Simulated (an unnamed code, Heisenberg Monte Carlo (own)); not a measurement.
# NiAgO2: checking a spin model with pencil and paper

Given the computed couplings of NiAgO2, work out by hand what they imply, and check the program's own numbers.

Main program and level: unnamed code; PBE with U = 6 eV on Ni d; plane-wave spin-polarised DFT, collinear, default PAW files, exchange couplings from one run's states.

In doubt: couplings from runs with rigid moments are approximate, which bears on exchange couplings and what follows from them.

## Step 1: The structure

It takes space group P6_3/mmc (No. 194, hexagonal). Conventional cell: a = 2.999 Å, b = 2.999 Å, c = 12.315 Å, α = 90.00°, β = 90.00°, γ = 120.00°. Nearest to Ni lie 6 O at 2.00 Å. Nearest to Ag lie 2 O at 2.07 Å. Nearest to O lie 3 Ni at 2.00 Å and 1 Ag at 2.07 Å. Farther neighbours and most contacts between anions are not listed.

## Step 2: Given

File input.yaml:

```yaml
crystal:
  lattice:
    - [2.9991629743, 0.0, 0.0]
    - [-1.4995814871, 2.5973513258, 0.0]
    - [0.0, 0.0, 12.315127]
  atoms:
    - { symbol: Ni, position: [0.0, 0.0, 0.5], spin: 1.4 }
    - { symbol: Ni, position: [0.0, 0.0, 0.0], spin: 1.4 }
    - { symbol: Ag, position: [0.66666667, 0.33333333, 0.75] }
    - { symbol: Ag, position: [0.33333333, 0.66666667, 0.25] }
    - { symbol: O, position: [0.33333333, 0.66666667, 0.418062] }
    - { symbol: O, position: [0.66666667, 0.33333333, 0.918062] }
    - { symbol: O, position: [0.66666667, 0.33333333, 0.581938] }
    - { symbol: O, position: [0.33333333, 0.66666667, 0.081938] }
magnetization:
  spin_polarized: true
kpoints:
  mp_grid: { grid: [10, 10, 2] }
  band_path:
    path:
      - [0.0, 0.0, 0.0]
      - [0.5, 0.0, 0.0]
      - [0.3333333333, 0.3333333333, 0.0]
      - [0.0, 0.0, 0.0]
      - [0.0, 0.0, 0.5]
      - [0.5, 0.0, 0.5]
      - [0.3333333333, 0.3333333333, 0.5]
    npoints: 11
hamiltonian:
  xc: pbe
  hubbard:
    sites: [{ species: Ni, l: d, u_eff: 6.0, starting_ns: occupation_matrices }]
    projectors: ortho-atomic
scf:
  occupations: { method: fermi_dirac, width: 0.02 }
  lower_state_search: "off"
output:
  write_bands: true
  eigenstates:
    nscf_kmesh: { grid: [10, 10, 2] }
    top_band: c98
    exchange_couplings: { magnetic: [{ species: Ni }] }
checkpoint:
  read: ground.run
```

Run with:

```console
dft run input.yaml --threads 4 --pin off --max-ram 8192MiB --backend cpu --events-out ev --progress --plain --runs-dir out
```

Numbers of over 12 decimals in the logs are rounded to 6 here.

The log of the run:

```text
[...]
k-point 1 ↑: bands = [... 45 lower, 10.2738, 10.2738, 10.2738, 11.7845, 11.7845, 11.7845, 11.7845, 13.8215, ... 8 higher]
  k-point 2 ↑: bands = [... 45 lower, 9.9942, 10.3499, 10.5004, 11.2906, 11.5562, 11.6305, 11.8662, 13.4048, ... 8 higher]
  k-point 27 ↓: bands = [... 45 lower, 9.3269, 10.7576, 10.7576, 14.5020, 14.5020, 14.6254, 14.6254, 16.5093, ... 8 higher]
Occupation matrices written to <dir>
[key lines of the parts left out:]
SCF converged after 14 iterations
Magnetization: 2.0000 μB (50.0000 up, 48.0000 down)
Free energy (F): -29120.778985 eV
Fermi energy:    11.308419 eV
```

It took 5.1 min on 4 threads of Arm Neoverse V1, shared host; peak memory 1.8 GiB.

This run about the ferromagnetic state, at constrained moments, gave the couplings below. The convention is E = −Σ J_ij e_i·e_j over ordered pairs of unit vectors, so every pair counts twice and J > 0 favours parallel moments. The Ni atoms that carry the moments see the same couplings, so one of them stands for all; s is +1 for neighbours whose moment is parallel in this state and −1 for opposed ones.

```tsv
distance (Å)	neighbours z	s	J (meV)
3.00	6	+1	4.16
5.19	6	+1	0.00524
6.00	6	+1	4.47
6.16	2	+1	0.677
6.85	12	+1	0.329
7.94	12	+1	0.00597
8.06	12	+1	0.111
8.60	12	+1	0.2
```

Shells beyond 8.60 Å are left out: from this cut on the running sum stays, over the next shells, within 2.5 % of the sum out to 10.9 Å, so closeness to the program's value is partly built in; the exercise shows the formula.

## Step 3: Mean-field temperature

In mean field each spin sees h = 2 J₀ m along its own direction, with J₀ = Σ z s J (the 2 comes from counting each pair twice). For classical unit spins m = coth x − 1/x with x = h/k_BT, which is x/3 for small x, so order sets in at k_BT = 2 J₀/3.

| distance (Å) | z × s × J | term (meV) | running J₀ (meV) | 2 J₀/3k_B (K) |
| --- | --- | --- | --- | --- |
| 3.00 | 6 × (+1) × (4.16) | 25.0 | 25.0 | 193 |
| 5.19 | 6 × (+1) × (0.00524) | 0.0314 | 25.0 | 193 |
| 6.00 | 6 × (+1) × (4.47) | 26.8 | 51.8 | 401 |
| 6.16 | 2 × (+1) × (0.677) | 1.35 | 53.2 | 411 |
| 6.85 | 12 × (+1) × (0.329) | 3.95 | 57.1 | 442 |
| 7.94 | 12 × (+1) × (0.00597) | 0.0716 | 57.2 | 442 |
| 8.06 | 12 × (+1) × (0.111) | 1.33 | 58.5 | 453 |
| 8.60 | 12 × (+1) × (0.2) | 2.40 | 60.9 | 471 |

With k_B = 0.08617 meV/K: T = 2 × 60.92 / (3 × 0.08617) = 471 K. The program, summing all shells, gives 470 K.

## Step 4: A check against total energies

The energy of a collinear order is −Σ z s J a spin, with the signs s of that order. Summed by program over every pair out to 10.9 Å, against the free energies of self-consistent runs at a smearing of 0.02 eV (meV a magnetic atom, above «ferro ++»; q in fractions of the reciprocal vectors of the smallest cell):

| typed order | from the couplings | self-consistent | largest moment (μB) |
| --- | --- | --- | --- |
| antiferro q=(0,0,1/2) +−+− | 8.65 | 10.9 | 1.41 |
| antiferro +− | 17.3 | 23.5 | 1.40 |
| antiferro q=(0,1/2,0) +−+− | 40.3 | 44.3 | 1.42 |
| antiferro q=(0,1/2,0) +−−+ | 44.5 | 46.4 | 1.42 |
| antiferro q=(0,1/2,1/2) +−+− | 42.4 | 51.0 | 1.42 |

## Step 5: What came out

* J₀ from the table: 60.9 meV
* mean-field temperature by hand: 471 K
* mean-field temperature of the program: 470 K

**Reading.** The table gives J₀ = 60.9 meV and a mean-field temperature of 471 K, 0.36 % from the program's value. Summed by distance, the neighbours at 6.00 Å support the order most, with 26.8 meV. The couplings miss the energies of the other orders by up to 26 %; leaving out the last 1 Å of pairs moves the sums by up to 0.784 meV. Fluctuations lower the estimate: 390 K by Tyablikov, 371 K by Monte Carlo (own code), smoothed heat-capacity peak and 411 K by its susceptibility peak, against 470 K in mean field.

Caveats: In sibling runs with other settings (the kind of rotation, Hund's J and double counting; 2 of 3 at rigid moments) the mean-field temperature, where this order stays the lowest by its couplings, runs from 363 to 494 K. This exercise is set only for crystals whose listed pairs give the program's mean-field value within 4 %, so that agreement is no test of the method. Temperatures are for classical spins of fixed length. The cell is a computed entry of a database, at its computed volume; whether it is the phase that this substance takes at low temperature was not checked, so the results belong to this structure alone. The program's own search for lower states was off in the run that this rests on. This state has no gap, for one spin at least. Whether the real crystal is a metal was not checked: correlation or a distortion that this level or cell lacks can open a gap in such compounds, and a U can create order in a metal.

[Logs and program files are shortened in this print: banners, set-up blocks, solver, clock and traceback lines can be left out without a mark of their own.]

[Logs are printed without paths, hosts, clocks, repeated set-up lines and the standing remarks that a program may print on its own settings, such as how far it seeks lower states.]

[Hosts, paths, dates, database ids (printed as entryN), source tags and the programs' standing remarks are cut or masked in the printed files.]

[Where a cell is said to come from a database of computed structures, the database is the Materials Project.]
